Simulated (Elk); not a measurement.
# Magnetic state of Mn3GaC from several starts, part 2 of 2

Does Mn3GaC prefer parallel or opposed moments, or none?

Elk 11.2.3 (patched build); PBE; all-electron APW+lo, Dirac cores, scalar-relativistic bands.

So far. Step 2 (Run 1 (ferro +++)): After 29 cycles the largest moment stands at 1.61 μB.

### Step 3. Run 2 (ferri ++-)

An opposed order shows whether the pairs that it reverses prefer unlike signs.

elk.in reads:

```
tasks
  0

xctype
  20

rgkmax
  7.0

nempty
  12

swidth
  0.001837

reducebf
  0.5

epsengy
  1e-05

maxscl
  100

lmaxi
  3

spinpol
  .true.

sppath
  './'

avec
  7.36237298154 0.00000000000 0.00000000000
  0.00000000000 7.36237298154 0.00000000000
  0.00000000000 0.00000000000 7.36237298154

atoms
  3
  'Mn.in'
  3
  0.0000000000 0.5000000000 0.5000000000   0.000000 0.000000 -0.175000
  0.5000000000 0.0000000000 0.5000000000   0.000000 0.000000 -0.175000
  0.5000000000 0.5000000000 0.0000000000   0.000000 0.000000 0.175000
  'Ga.in'
  1
  0.0000000000 0.0000000000 0.0000000000   0.000000 0.000000 0.000000
  'C.in'
  1
  0.5000000000 0.5000000000 0.5000000000   0.000000 0.000000 0.000000

ngridk
  8 8 8
```

The run is started by

```console
OMP_NUM_THREADS=4 elk
```

Numbers of over 12 decimals in the logs are rounded to 6 here.

The log of the run:

```text
Warning(linengy): could not find 1 linearisation energies in s.c. loop 5
Warning(linengy): could not find 1 linearisation energies in s.c. loop 6
Warning(linengy): could not find 1 linearisation energies in s.c. loop 7
Warning(linengy): could not find 1 linearisation energies in s.c. loop 8
Warning(linengy): could not find 1 linearisation energies in s.c. loop 9
Warning(linengy): could not find 1 linearisation energies in s.c. loop 10
Warning(linengy): could not find 1 linearisation energies in s.c. loop 11
Warning(linengy): could not find 1 linearisation energies in s.c. loop 12
Warning(linengy): could not find 1 linearisation energies in s.c. loop 13
Warning(linengy): could not find 1 linearisation energies in s.c. loop 14
Warning(linengy): could not find 1 linearisation energies in s.c. loop 15
Warning(linengy): could not find 1 linearisation energies in s.c. loop 16
Warning(linengy): could not find 1 linearisation energies in s.c. loop 17
Warning(linengy): could not find 1 linearisation energies in s.c. loop 18
Warning(linengy): could not find 1 linearisation energies in s.c. loop 19
Warning(linengy): could not find 1 linearisation energies in s.c. loop 20
Warning(linengy): could not find 1 linearisation energies in s.c. loop 21
Warning(linengy): could not find 1 linearisation energies in s.c. loop 22
Warning(linengy): could not find 1 linearisation energies in s.c. loop 23
Warning(linengy): could not find 1 linearisation energies in s.c. loop 24
Warning(linengy): could not find 1 linearisation energies in s.c. loop 25
Warning(linengy): could not find 1 linearisation energies in s.c. loop 26
Warning(linengy): could not find 1 linearisation energies in s.c. loop 27
Warning(linengy): could not find 1 linearisation energies in s.c. loop 28
Warning(linengy): could not find 1 linearisation energies in s.c. loop 29
Warning(linengy): could not find 1 linearisation energies in s.c. loop 30
Warning(linengy): could not find 1 linearisation energies in s.c. loop 31
Warning(linengy): could not find 1 linearisation energies in s.c. loop 32
Warning(linengy): could not find 1 linearisation energies in s.c. loop 33
Warning(linengy): could not find 1 linearisation energies in s.c. loop 34
Warning(linengy): could not find 1 linearisation energies in s.c. loop 35
Warning(linengy): could not find 1 linearisation energies in s.c. loop 36
Warning(linengy): could not find 1 linearisation energies in s.c. loop 37
Warning(linengy): could not find 1 linearisation energies in s.c. loop 38
Warning(linengy): could not find 1 linearisation energies in s.c. loop 39
Warning(linengy): could not find 1 linearisation energies in s.c. loop 40
Warning(linengy): could not find 1 linearisation energies in s.c. loop 41
Warning(linengy): could not find 1 linearisation energies in s.c. loop 42
Warning(linengy): could not find 1 linearisation energies in s.c. loop 43
Warning(linengy): could not find 1 linearisation energies in s.c. loop 44
Warning(linengy): could not find 1 linearisation energies in s.c. loop 45
Warning(linengy): could not find 1 linearisation energies in s.c. loop 46
Warning(linengy): could not find 1 linearisation energies in s.c. loop 47
Warning(linengy): could not find 1 linearisation energies in s.c. loop 48
Warning(linengy): could not find 1 linearisation energies in s.c. loop 49
Warning(linengy): could not find 1 linearisation energies in s.c. loop 50
Warning(linengy): could not find 1 linearisation energies in s.c. loop 51
Warning(linengy): could not find 1 linearisation energies in s.c. loop 52
Warning(linengy): could not find 1 linearisation energies in s.c. loop 53
Warning(linengy): could not find 1 linearisation energies in s.c. loop 54
Warning(linengy): could not find 1 linearisation energies in s.c. loop 55
Warning(linengy): could not find 1 linearisation energies in s.c. loop 56
Warning(linengy): could not find 1 linearisation energies in s.c. loop 57
Warning(linengy): could not find 1 linearisation energies in s.c. loop 58
Warning(linengy): could not find 1 linearisation energies in s.c. loop 59
Warning(linengy): could not find 1 linearisation energies in s.c. loop 60
Warning(linengy): could not find 1 linearisation energies in s.c. loop 61
Warning(linengy): could not find 1 linearisation energies in s.c. loop 62
Warning(linengy): could not find 1 linearisation energies in s.c. loop 63
Warning(linengy): could not find 1 linearisation energies in s.c. loop 64
Warning(linengy): could not find 1 linearisation energies in s.c. loop 65
Warning(linengy): could not find 1 linearisation energies in s.c. loop 66
Warning(linengy): could not find 1 linearisation energies in s.c. loop 67
Warning(linengy): could not find 1 linearisation energies in s.c. loop 68
Warning(linengy): could not find 1 linearisation energies in s.c. loop 69
Warning(linengy): could not find 1 linearisation energies in s.c. loop 70
Warning(linengy): could not find 1 linearisation energies in s.c. loop 71
Warning(linengy): could not find 1 linearisation energies in s.c. loop 72
Warning(linengy): could not find 1 linearisation energies in s.c. loop 73
Warning(linengy): could not find 1 linearisation energies in s.c. loop 74
Warning(linengy): could not find 1 linearisation energies in s.c. loop 75
Warning(linengy): could not find 1 linearisation energies in s.c. loop 76
[...]
Muffin-tin radius times maximum |G+k| :    7.000000000
 using average radius
Maximum |G+k| for APW functions       :    3.437737787
Maximum (1/2)|G+k|²                   :    5.909020547
Maximum |G| for potential and density :    12.00000000
Constant for pseudocharge density :    7
 order of it for each species :   14  14  14
 order of it for pair densities of each species (exact exchange by exxq0 0: 14) :   10  14   4
Radial integration step length :    1

G-vector grid sizes :     30    30    30
Number of G-vectors :    11633

Maximum angular momentum used for
 APW functions            :    8
 outer part of muffin-tin :    6
 inner part of muffin-tin :    3

Number of empty states         :     60
Total number of valence states :    184
Total number of core states    :     50

Third-order local-orbitals added for an l without core states : T
Total number of local-orbitals :     96

Exchange-correlation functional :     20     0     0
 Perdew-Burke-Ernzerhof, Phys. Rev. Lett. 77, 3865 (1996)
 gradient requirement :    1
 generalised gradient approximation (GGA)

Smearing type :    3
 Fermi-Dirac
Smearing width :   0.1837000000E-02
Effective electronic temperature (K) :    580.0787206

Mixing type :    3
 Broyden mixing, J. Phys. A: Math. Gen. 17, L317 (1984)

Kohn-Sham potential initialised from atomic data

┌──────────────────────────────┐
│ Self-consistent loop started │
└──────────────────────────────┘

┌─────────────────┐
│ Loop number : 1 │
└─────────────────┘

Energies :
 Fermi                       :     0.244313
 sum of occupied eigenvalues :     -3154.6078701528
 electron kinetic            :      5532.8730307380
 core electron kinetic       :      5042.5496418229
 Coulomb                     :     -10754.303319004
 Coulomb potential           :     -8381.5655826031
 nuclear-nuclear             :     -911.83634115141
 electron-nuclear            :     -11332.041183087
 Hartree                     :      1489.5742052347
 Madelung                    :     -6563.5205277020
 xc potential                :     -305.58686913248
 xc effective B-field        :    -0.315874
 external B-field            :      0.000000
 exchange                    :     -232.56197217481
 correlation                 :     -5.166009
 electron entropic           :    -0.13537027025509E-02
 total energy                :     -5459.1596234932
 (external B-field energy excluded from total)

Density of states at Fermi energy :    118.2470973
 (states/Hartree/unit cell)

Estimated indirect band gap :   0.1798714616E-03
 from k-point 73 to k-point 3
Estimated direct band gap   :   0.1177342181E-02
 at k-point 48

Charges :
 core                        :    50.00000000
 valence                     :    62.00000000
 interstitial                :    8.062765459
 muffin-tins (core leakage)
  species : 1 (Mn)
   atom 1                    :    23.05767900     ( -0.2161296475E-06)
   atom 2                    :    23.05767900     ( -0.2161296475E-06)
   atom 3                    :    22.95974525     ( -0.2161296475E-06)
  species : 2 (Ga)
   atom 1                    :    29.35305707     (  0.8123963079E-03)
  species : 3 (C)
   atom 1                    :    5.509074216     (  0.3049668743E-04)
 total in muffin-tins        :    103.9372345
 total calculated charge     :    111.9987923
 total charge                :    112.0000000
 error                       :   0.1207674190E-02

Moments :
 interstitial                :   0.5218886087E-01
 muffin-tins
  species : 1 (Mn)
   atom 1                    :    2.197867083
   atom 2                    :    2.197867083
   atom 3                    :   -2.321072771
  species : 2 (Ga)
   atom 1                    :  -0.3781449618E-01
  species : 3 (C)
   atom 1                    :  -0.2145791423E-01
 total in muffin-tins        :    2.015388985
 total moment                :    2.067577846

[... earlier loops left out ...]

┌──────────────────┐
│ Loop number : 91 │
└──────────────────┘

Energies :
 Fermi                       :     0.341454
 sum of occupied eigenvalues :     -3146.7022779591
 electron kinetic            :      5539.6116490288
 core electron kinetic       :      5042.3907466205
 Coulomb                     :     -10759.792713851
 Coulomb potential           :     -8377.3245133149
 nuclear-nuclear             :     -911.83634115141
 electron-nuclear            :     -11347.253878660
 Hartree                     :      1499.2975059612
 Madelung                    :     -6571.1304571933
 xc potential                :     -308.81636900768
 xc effective B-field        :    -0.173044
 external B-field            :      0.000000
 exchange                    :     -232.81968593827
 correlation                 :     -5.187837
 electron entropic           :    -0.16704364930886E-02
 total energy                :     -5458.1902582951
 (external B-field energy excluded from total)

Density of states at Fermi energy :    151.1835591
 (states/Hartree/unit cell)

Estimated indirect band gap :   0.2034034845E-03
 from k-point 26 to k-point 24
Estimated direct band gap   :   0.8041198605E-03
 at k-point 10

Charges :
 core                        :    50.00000000
 valence                     :    62.00000000
 interstitial                :    8.069507910
 muffin-tins (core leakage)
  species : 1 (Mn)
   atom 1                    :    23.18898277     ( -0.2161351400E-06)
   atom 2                    :    23.18898277     ( -0.2161351400E-06)
   atom 3                    :    23.18907644     ( -0.2161349872E-06)
  species : 2 (Ga)
   atom 1                    :    29.69399160     (  0.7515889311E-03)
  species : 3 (C)
   atom 1                    :    4.669458501     (  0.3101675998E-04)
 total in muffin-tins        :    103.9304921
 total calculated charge     :    111.9988440
 total charge                :    112.0000000
 error                       :   0.1156031163E-02

Moments :
 interstitial                :   0.1517409005
 muffin-tins
  species : 1 (Mn)
   atom 1                    :    1.607294780
   atom 2                    :    1.607294780
   atom 3                    :    1.606412441
  species : 2 (Ga)
   atom 1                    :  -0.1078407319
  species : 3 (C)
   atom 1                    :  -0.1281337948
 total in muffin-tins        :    4.585027474
 total moment                :    4.736768375

┌──────────────────────────────┐
│ Self-consistent loop stopped │
└──────────────────────────────┘

Warning : core states of species 2 leak from the muffin-tin :   0.7515889311E-03

Wrote STATE.OUT
```

Run time: 18 min. Hardware: 4 threads of AMD EPYC 9R45, shared host; peak memory 0.49 GiB; 69 min of CPU time.

Spin moment in the muffin-tin sphere by atom:

```tsv
atom	spin moment in the muffin-tin sphere (μB)
Mn1	1.61
Mn2	1.61
Mn3	1.61
Ga4	-0.11
C5	-0.13
```

This step gave:

| Item | Value |
| --- | --- |
| density of states at the Fermi level | 5.556 states/eV/cell |
| moment between the spheres | 0.1517 μB |
| magnetization | 4.737 μB |
| final state | ferromagnetic |

On 1 Mn atom the moment turned against its typed sign.

It lies level with the first start, and its largest moment is 1.61 μB against 1.61 μB.

### Step 4. Start 3: no spin polarisation

A run without seeds gives the energy of the state without moments.

elk.in reads:

```
tasks
  0

xctype
  20

rgkmax
  7.0

nempty
  12

swidth
  0.001837

epsengy
  1e-05

maxscl
  100

lmaxi
  3

sppath
  './'

avec
  7.36237298154 0.00000000000 0.00000000000
  0.00000000000 7.36237298154 0.00000000000
  0.00000000000 0.00000000000 7.36237298154

atoms
  3
  'Mn.in'
  3
  0.0000000000 0.5000000000 0.5000000000   0.000000 0.000000 0.000000
  0.5000000000 0.0000000000 0.5000000000   0.000000 0.000000 0.000000
  0.5000000000 0.5000000000 0.0000000000   0.000000 0.000000 0.000000
  'Ga.in'
  1
  0.0000000000 0.0000000000 0.0000000000   0.000000 0.000000 0.000000
  'C.in'
  1
  0.5000000000 0.5000000000 0.5000000000   0.000000 0.000000 0.000000

ngridk
  8 8 8
```

The run is started by

```console
OMP_NUM_THREADS=4 elk
```

The log of the run:

```text
Warning(linengy): could not find 1 linearisation energies in s.c. loop 5
Warning(linengy): could not find 1 linearisation energies in s.c. loop 6
Warning(linengy): could not find 1 linearisation energies in s.c. loop 7
Warning(linengy): could not find 1 linearisation energies in s.c. loop 8
Warning(linengy): could not find 1 linearisation energies in s.c. loop 9
Warning(linengy): could not find 1 linearisation energies in s.c. loop 10
Warning(linengy): could not find 1 linearisation energies in s.c. loop 11
[...]
atom 3                    :    23.18204546     ( -0.2161357102E-06)
  species : 2 (Ga)
   atom 1                    :    29.68744180     (  0.7513152966E-03)
  species : 3 (C)
   atom 1                    :    4.664271134     (  0.3098000697E-04)
 total in muffin-tins        :    103.8978493
 total calculated charge     :    111.9989808
 total charge                :    112.0000000
 error                       :   0.1019184267E-02

┌──────────────────────────────┐
│ Self-consistent loop stopped │
└──────────────────────────────┘

Warning : core states of species 2 leak from the muffin-tin :   0.7513152966E-03

Wrote STATE.OUT

[key lines of the parts left out:]
total energy                :     -5458.1674944099
```

The job ended after 16 s (4 threads; peak memory 0.18 GiB).

Read from the output:

| Property | Result |
| --- | --- |
| density of states at the Fermi level | 10.92 states/eV/cell |
| final state | non-magnetic (no spin polarisation) |

It lies 206 meV a seeded atom over the first start.

### Step 5. The states side by side

These are free energies at a smearing of 0.05 eV, so its entropy term is in the differences. They are divided by the number of seeded atoms, so that cells of unlike size compare.

Orders:

```tsv
start	final state	typed order kept	energy over the lowest (meV a seeded atom)	largest sphere moment (μB)	net moment (μB a primitive cell)	DOS at the Fermi level (states/eV a primitive cell)	mesh matched	CPU time (s)
ferro +++	ferromagnetic	yes	0.09505	1.607	4.738	5.558	yes	711.8
ferri ++-	ferromagnetic	no	0	1.607	4.737	5.556	yes	4163
no spin polarisation	non-magnetic	-	206.5	0	0	10.92	yes	56.96
```

### Step 6. Results

- lowest state found: ferromagnetic (typed ferri ++-)
- largest site moment: 1.61 μB
- next state: non-magnetic, 206 meV a seeded atom higher
- energy gained by spin polarisation: 206 meV a seeded atom

In words: The lowest state found is ferromagnetic, reached from the start ferri ++-, with moments up to 1.61 μB. All starts that keep moments end in one and the same state, so no two orders were compared. 1 start left the typed pattern (a sign turned or a seeded moment died), so such an energy belongs to the state reached, not the one typed. This is the lowest of 3 finished starts, no proof of the ground state. A linearisation energy was not found in some loops, which can move the energies.

[Logs and program files are shortened in this print: banners, set-up blocks, solver, clock and traceback lines can be left out without a mark of their own.]

[Logs are printed without paths, hosts, clocks, repeated set-up lines and the standing remarks that a program may print on its own settings, such as how far it seeks lower states.]

[Hosts, paths, dates, database ids (printed as entryN), source tags and the programs' standing remarks are cut or masked in the printed files.]

[Where a cell is said to come from a database of computed structures, the database is the Materials Project.]
